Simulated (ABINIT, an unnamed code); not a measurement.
**A GW run on KCdF3 (Pm-3m) in ABINIT, with inputs changed**

A base run on KCdF3 (Pm-3m), then changed inputs.

Main program and level: ABINIT 10.8.3; LDA and many-body steps on it, plane waves.

## Step 1: The structure

It takes space group Pm-3m (No. 221, cubic). Conventional cell: a = 4.382 Å, b = 4.382 Å, c = 4.382 Å, α = 90.00°, β = 90.00°, γ = 90.00°. Nearest to K lie 12 F at 3.10 Å. Nearest to Cd lie 6 F at 2.19 Å. F has 2 Cd at 2.19 Å and 4 K at 3.10 Å nearest. Farther neighbours and most contacts between anions are not listed.

The cell and positions are those that the Materials Project relaxed with its own functionals (PBE, PBE+U or r2SCAN), kept fixed.

## Step 2: Screening, 2×2×2 mesh, 80 bands, screening to 114.3 eV

This step: ABINIT 10.8.3; RPA screening on LDA, plane waves, norm-conserving pseudopotentials.

The RPA dielectric matrix is built and inverted for each q.

run.abi reads:

```
acell 3*1.0 Angstrom
rprim 
  4.382089020000 0.000000000000 0.000000000000
  0.000000000000 4.382089020000 0.000000000000
  0.000000000000 0.000000000000 4.382089020000
ntypat 3
znucl 19 48 9
natom 5
typat 1 2 3 3 3
xred 
  0.000000000000 0.000000000000 0.000000000000
  0.500000000000 0.500000000000 0.500000000000
  0.000000000000 0.500000000000 0.500000000000
  0.500000000000 0.000000000000 0.500000000000
  0.500000000000 0.500000000000 0.000000000000
pp_dirpath "pseudos"
pseudos "K.upf, Cd.upf, F.upf"
ecut 47
ngkpt 2 2 2
nshiftk 1
shiftk 0 0 0
kptopt 1
chksymbreak 0
istwfk *1
occopt 1
irdwfk 1
optdriver 3
nband 80
ecuteps 4.2
inclvkb 2
awtr 1
symchi 1
indata_prefix "in"
outdata_prefix "out"
tmpdata_prefix "tmp"
```

Run with:

```
> OMP_NUM_THREADS=1 mpirun -n 4 abinit run.abi > log
```

Output:

```text
.Version 10.8.3 of ABINIT. v10.8.2 released Aug 2026.

 Symmetries : space group Pm -3 m (#221); Bravais cP (primitive cubic)
[... echo of the input left out ...]
== DATASET  1 ==================================================================
-   mpi_nproc: 4, omp_nthreads: 1 (-1 if OMP is not activated)

--- !DatasetInfo
iteration_state: {dtset: 1, }
dimensions: {natom: 5, nkpt: 4, mband: 80, nsppol: 1, nspinor: 1, nspden: 1, mpw: 8778, }
cutoff_energies: {ecut:  47.0, pawecutdg:  -1.0, }
electrons: {nelect:   5.00000000E+01, charge:   0.00000000E+00, occopt:   1.00000000E+00, tsmear:   1.00000000E-02, }

 SCREENING: Calculation of the susceptibility and dielectric matrices

 Based on a program developped by R.W. Godby, V. Olevano, G. Onida, and L. Reining.
 Incorporated in ABINIT by V. Olevano, G.-M. Rignanese, and M. Torrent.
.Using double precision arithmetic ; gwpc =  8

[... cell and pseudopotentials left out ...]
--------------------------------------------------------------------------------

 ==== K-mesh for the wavefunctions ====
 Number of points in the irreducible wedge :     4
[... list of points left out ...]
 Together with 48 symmetry operations and time-reversal symmetry
 yields     8 points in the full Brillouin Zone.

 ==== Q-mesh for the screening function ====
 Number of points in the irreducible wedge :     4
[... list of points left out ...]
 Together with 48 symmetry operations and time-reversal symmetry
 yields     8 points in the full Brillouin Zone.

 setmesh: FFT mesh size selected  =    36x   36x   36
          total number of points  =        46656

 vcoul_init : cutoff-mode = AUXILIARY_FUNCTION
 q-points for optical limit:   1
     1)      0.000010    0.000020    0.000030

- screening: taking advantage of time-reversal symmetry
- Maximum band index for partially occupied states nbvw = 25
- Remaining bands to be divided among processors   nbcw = 55
- Number of bands treated by each node ~13

 Number of electrons calculated from density =   50.0000; Expected =   50.0000
 average of density, n =  0.088050
 r_s =    1.3944
 omega_plasma =   28.6234 [eV]

 calculating chi0 at frequencies [eV] :
  1    0.000000E+00    0.000000E+00
  2    0.000000E+00    2.862335E+01

--------------------------------------------------------------------------------
  q-point number  1        q = ( 0.000000, 0.000000, 0.000000) [r.l.u.]
--------------------------------------------------------------------------------
[... chi0 elements left out ...]
 For q-point:  0.000010 0.000020 0.000030
  dielectric constant =   2.3045
  dielectric constant without local fields =   2.4362

  Average fulfillment of the sum rule on Im[epsilon] for q-point    1 :     31.79  [%]
[... wings left out ...]
  q-point number  2        q = ( 0.500000, 0.000000, 0.000000) [r.l.u.]
--------------------------------------------------------------------------------
[... chi0 elements left out ...]
  Average fulfillment of the sum rule on Im[epsilon] for q-point    2 :     39.24  [%]

 [... 2 further q-points ...]
```

Run time: 27 s. Hardware: 4 MPI ranks of Arm Neoverse N1, shared host; peak memory 1.1 GiB.

Numbers from this step:

```
ε∞ with local fields, on this mesh, along the program's q direction : 2.304
the same without local fields                                       : 2.436
plasma frequency                                                    : 28.62 eV
plane waves in the screening matrix                                 : 251
```

Local fields lower ε∞ by 5 %. On a Γ-centred mesh this coarse the value itself is usually too large, while a short band sum pulls it down.

## Step 3: Base

The self-energy is evaluated for the states that the input lists, and the levels follow from it, in one-shot runs by the linearised quasiparticle equation.

This step: G0W0 on LDA, plane waves, norm-conserving pseudopotentials.

run.abi: that of step 2 with these lines changed.

```diff
@@ -26,8 +26,17 @@
 irdwfk 1
-optdriver 3
+optdriver 4
 nband 80
+gwcalctyp 0
+ecutsigx 47
+symsigma 1
+nkptgw 2
+kptgw 
+  0.5000000000 0.5000000000 0.5000000000
+  0.0000000000 0.0000000000 0.0000000000
+bdgw 
+  24 28
+  23 28
 ecuteps 4.2
-inclvkb 2
-awtr 1
-symchi 1
+irdscr 1
+ppmodel 1
 indata_prefix "in"
```

Output:

```text
.Version 10.8.3 of ABINIT. v10.8.2 released Aug 2026.

 Symmetries : space group Pm -3 m (#221); Bravais cP (primitive cubic)
[... echo of the input left out ...]
== DATASET  1 ==================================================================
-   mpi_nproc: 4, omp_nthreads: 1 (-1 if OMP is not activated)

--- !DatasetInfo
iteration_state: {dtset: 1, }
dimensions: {natom: 5, nkpt: 4, mband: 80, nsppol: 1, nspinor: 1, nspden: 1, mpw: 8778, }
cutoff_energies: {ecut:  47.0, pawecutdg:  -1.0, }
electrons: {nelect:   5.00000000E+01, charge:   0.00000000E+00, occopt:   1.00000000E+00, tsmear:   1.00000000E-02, }

 SIGMA: Calculation of the GW corrections

 Based on a program developped by R.W. Godby, V. Olevano, G. Onida, and L. Reining.
 Incorporated in ABINIT by V. Olevano, G.-M. Rignanese, and M. Torrent.
.Using double precision arithmetic ; gwpc =  8

[... cell and pseudopotentials left out ...]
--------------------------------------------------------------------------------

 ==== K-mesh for the wavefunctions ====
 Number of points in the irreducible wedge :     4
[... list of points left out ...]
 Together with 48 symmetry operations and time-reversal symmetry
 yields     8 points in the full Brillouin Zone.

 ==== Q-mesh for screening function ====
 Number of points in the irreducible wedge :     4
[... list of points left out ...]
 Together with 48 symmetry operations and time-reversal symmetry
 yields     8 points in the full Brillouin Zone.

 vcoul_init : cutoff-mode = AUXILIARY_FUNCTION
 q-points for optical limit:   1
     1)      0.000010    0.000020    0.000030
 setmesh: FFT mesh size selected  =    54x   54x   54
          total number of points  =       157464

 Number of electrons calculated from density =   50.0000; Expected =   50.0000
 average of density, n =  0.088050
 r_s =    1.3944
 omega_plasma =   28.6234 [eV]

 === KS Band Gaps ===
  >>>> For spin  1
   Minimum direct gap =   4.6176 [eV], located at k-point      :   0.0000  0.0000  0.0000
   Fundamental gap    =   2.8288 [eV], Top of valence bands at :   0.5000  0.5000  0.5000
                                       Bottom of conduction at :   0.0000  0.0000  0.0000
 SIGMA fundamental parameters:
 PLASMON POLE MODEL  1
 number of plane-waves for SigmaX                 8733
 number of plane-waves for SigmaC and W            251
 number of plane-waves for wavefunctions          8733
 number of bands                                    80
 number of independent spin polarizations            1
 number of spinorial components                      1
 number of k-points in IBZ                           4
 number of q-points in IBZ                           4
 number of symmetry operations                      48
 number of k-points in BZ                            8
 number of q-points in BZ                            8
 number of frequencies for dSigma/dE                 9
 frequency step for dSigma/dE [eV]                0.25
 number of omega for Sigma on real axis              0
 max omega for Sigma on real axis  [eV]           0.00
 zcut for avoiding poles [eV]                     0.10

 EPSILON^-1 parameters (SCR file):
 dimension of the eps^-1 matrix on file            251
 dimension of the eps^-1 matrix used               251
 number of plane-waves for wavefunctions          8733
 number of bands                                    80
 number of q-points in IBZ                           4
 number of frequencies                               2
 number of real frequencies                          1
 number of imag frequencies                          1

 matrix elements of self-energy operator (all in [eV])

 Perturbative Calculation

--- !SelfEnergy_ee
iteration_state: {dtset: 1, }
kpoint     : [   0.500,    0.500,    0.500, ]
spin       : 1
KS_gap     :    7.513
QP_gap     :   11.331
Delta_QP_KS:    3.819
data: !SigmaeeData |
     Band     E0 <VxcDFT>   SigX SigC(E0)      Z dSigC/dE  Sig(E)    E-E0       E
       24   1.503 -25.696 -32.242   4.923   0.815  -0.226 -27.019  -1.322   0.180
       25   1.503 -25.696 -32.242   4.923   0.815  -0.226 -27.019  -1.322   0.180
       26   9.015 -10.695  -5.052  -2.815   0.883  -0.133  -8.198   2.496  11.511
       27   9.015 -10.695  -5.052  -2.815   0.883  -0.133  -8.198   2.496  11.511
       28   9.015 -10.695  -5.052  -2.815   0.883  -0.133  -8.198   2.496  11.511

--- !SelfEnergy_ee
iteration_state: {dtset: 1, }
kpoint     : [   0.000,    0.000,    0.000, ]
spin       : 1
KS_gap     :    4.618
QP_gap     :    8.328
Delta_QP_KS:    3.710
data: !SigmaeeData |
     Band     E0 <VxcDFT>   SigX SigC(E0)      Z dSigC/dE  Sig(E)    E-E0       E
       23  -0.286 -21.815 -29.294   5.529   0.793  -0.262 -23.361  -1.546  -1.832
       24  -0.286 -21.815 -29.294   5.529   0.793  -0.262 -23.361  -1.546  -1.832
       25  -0.286 -21.815 -29.294   5.529   0.793  -0.262 -23.361  -1.546  -1.832
       26   4.331 -12.205  -7.019  -2.717   0.877  -0.140 -10.040   2.164   6.496
       27   9.542  -9.378  -3.862  -2.655   0.893  -0.120  -6.825   2.554  12.096
       28   9.542  -9.378  -3.862  -2.655   0.893  -0.120  -6.825   2.554  12.096

== END DATASET(S) ==============================================================
================================================================================

 -outvars: echo values of variables after computation  --------
           etotal      0.0000000000E+00
            nband          80
             nkpt           4
          spgroup         221
 [... the other variables as echoed above ...]

 Calculation completed.
```

Elapsed: 12 s, on 4 MPI ranks; peak memory 1.1 GiB; 47 s of CPU time.

This step gave:

| Quantity | Value |
| --- | --- |
| G0W0 gap on the points computed | 6.316 eV |
| starting gap on the mesh | 2.829 eV |
| k of the valence top | 0.5, 0.5, 0.5 |
| k of the conduction bottom | 0, 0, 0 |
| Z at the valence top | 0.815 |
| Z at the conduction bottom | 0.877 |
| least direct G0W0 gap on the computed points | 8.328 eV |

The gap on the mesh goes from 2.83 eV to 6.32 eV, a correction of +3.49 eV.

## Step 4: Exchange cutoff

run.abi: that of step 3 with these lines changed.

```diff
@@ -29,3 +29,3 @@
 gwcalctyp 0
-ecutsigx 47
+ecutsigx 94
 symsigma 1
```

Output:

```text
.Version 10.8.3 of ABINIT. v10.8.2 released Aug 2026.

 Symmetries : space group Pm -3 m (#221); Bravais cP (primitive cubic)
[... echo of the input left out ...]
== DATASET  1 ==================================================================
-   mpi_nproc: 4, omp_nthreads: 1 (-1 if OMP is not activated)

--- !DatasetInfo
iteration_state: {dtset: 1, }
dimensions: {natom: 5, nkpt: 4, mband: 80, nsppol: 1, nspinor: 1, nspden: 1, mpw: 8778, }
cutoff_energies: {ecut:  47.0, pawecutdg:  -1.0, }
electrons: {nelect:   5.00000000E+01, charge:   0.00000000E+00, occopt:   1.00000000E+00, tsmear:   1.00000000E-02, }

 SIGMA: Calculation of the GW corrections

 Based on a program developped by R.W. Godby, V. Olevano, G. Onida, and L. Reining.
 Incorporated in ABINIT by V. Olevano, G.-M. Rignanese, and M. Torrent.
.Using double precision arithmetic ; gwpc =  8

[... cell and pseudopotentials left out ...]
--------------------------------------------------------------------------------

 ==== K-mesh for the wavefunctions ====
 Number of points in the irreducible wedge :     4
[... list of points left out ...]
 Together with 48 symmetry operations and time-reversal symmetry
 yields     8 points in the full Brillouin Zone.

 ==== Q-mesh for screening function ====
 Number of points in the irreducible wedge :     4
[... list of points left out ...]
 Together with 48 symmetry operations and time-reversal symmetry
 yields     8 points in the full Brillouin Zone.

 vcoul_init : cutoff-mode = AUXILIARY_FUNCTION
 q-points for optical limit:   1
     1)      0.000010    0.000020    0.000030
 setmesh: FFT mesh size selected  =    64x   64x   64
          total number of points  =       262144

 Number of electrons calculated from density =   50.0000; Expected =   50.0000
[...]
number of omega for Sigma on real axis              0
 max omega for Sigma on real axis  [eV]           0.00
 zcut for avoiding poles [eV]                     0.10

 EPSILON^-1 parameters (SCR file):
 dimension of the eps^-1 matrix on file            251
 dimension of the eps^-1 matrix used               251
 number of plane-waves for wavefunctions          8733
 number of bands                                    80
 number of q-points in IBZ                           4
 number of frequencies                               2
 number of real frequencies                          1
 number of imag frequencies                          1

 matrix elements of self-energy operator (all in [eV])

 Perturbative Calculation

--- !SelfEnergy_ee
iteration_state: {dtset: 1, }
kpoint     : [   0.500,    0.500,    0.500, ]
spin       : 1
KS_gap     :    7.513
QP_gap     :   11.334
Delta_QP_KS:    3.822
data: !SigmaeeData |
     Band     E0 <VxcDFT>   SigX SigC(E0)      Z dSigC/dE  Sig(E)    E-E0       E
       24   1.503 -25.696 -32.245   4.923   0.815  -0.226 -27.022  -1.326   0.177
       25   1.503 -25.696 -32.245   4.923   0.815  -0.226 -27.022  -1.326   0.177
       26   9.015 -10.695  -5.052  -2.815   0.883  -0.133  -8.198   2.496  11.511
[...]
--- !SelfEnergy_ee
iteration_state: {dtset: 1, }
kpoint     : [   0.000,    0.000,    0.000, ]
spin       : 1
KS_gap     :    4.618
QP_gap     :    8.328
Delta_QP_KS:    3.711
data: !SigmaeeData |
     Band     E0 <VxcDFT>   SigX SigC(E0)      Z dSigC/dE  Sig(E)    E-E0       E
[...]
27   9.542  -9.378  -3.862  -2.655   0.893  -0.120  -6.825   2.554  12.096
       28   9.542  -9.378  -3.862  -2.655   0.893  -0.120  -6.825   2.554  12.096

== END DATASET(S) ==============================================================
================================================================================

 -outvars: echo values of variables after computation  --------
           etotal      0.0000000000E+00
            nband          80
             nkpt           4
          spgroup         221
 [... the other variables as echoed above ...]

 Calculation completed.
```

Elapsed: 14 s, on 4 MPI ranks; peak memory 1.3 GiB; 55 s of CPU time.

This step gave:

```
G0W0 gap on the points computed              : 6.318 eV
starting gap on the mesh                     : 2.829 eV
k of the valence top                         : 0.5, 0.5, 0.5
k of the conduction bottom                   : 0, 0, 0
Z at the valence top                         : 0.815
Z at the conduction bottom                   : 0.877
least direct G0W0 gap on the computed points : 8.328 eV
```

[end of part 1 of 2]

[Paths, hosts, dates, memory and timing lines, banners, echoed tables and standing remarks are left out of the program output.]

[Logs are printed without paths, hosts, clocks, repeated set-up lines and the standing remarks that a program may print on its own settings, such as how far it seeks lower states.]

[Runs of the session that timed out or met a known fault of the program may be left out.]

[Hosts, paths, dates, database ids (printed as entryN), source tags and the programs' standing remarks are cut or masked in the printed files.]

[G0W0 gaps are taken among the corrected bands and points alone; a level outside them can change the order at an edge.]

[Where the unnamed code stands beside ABINIT at settings called matched, ABINIT's density can come from a denser mesh and the files from another edition; pairs whose starting gaps differed by over 0.03 eV were left out, so agreement reads better than it is.]
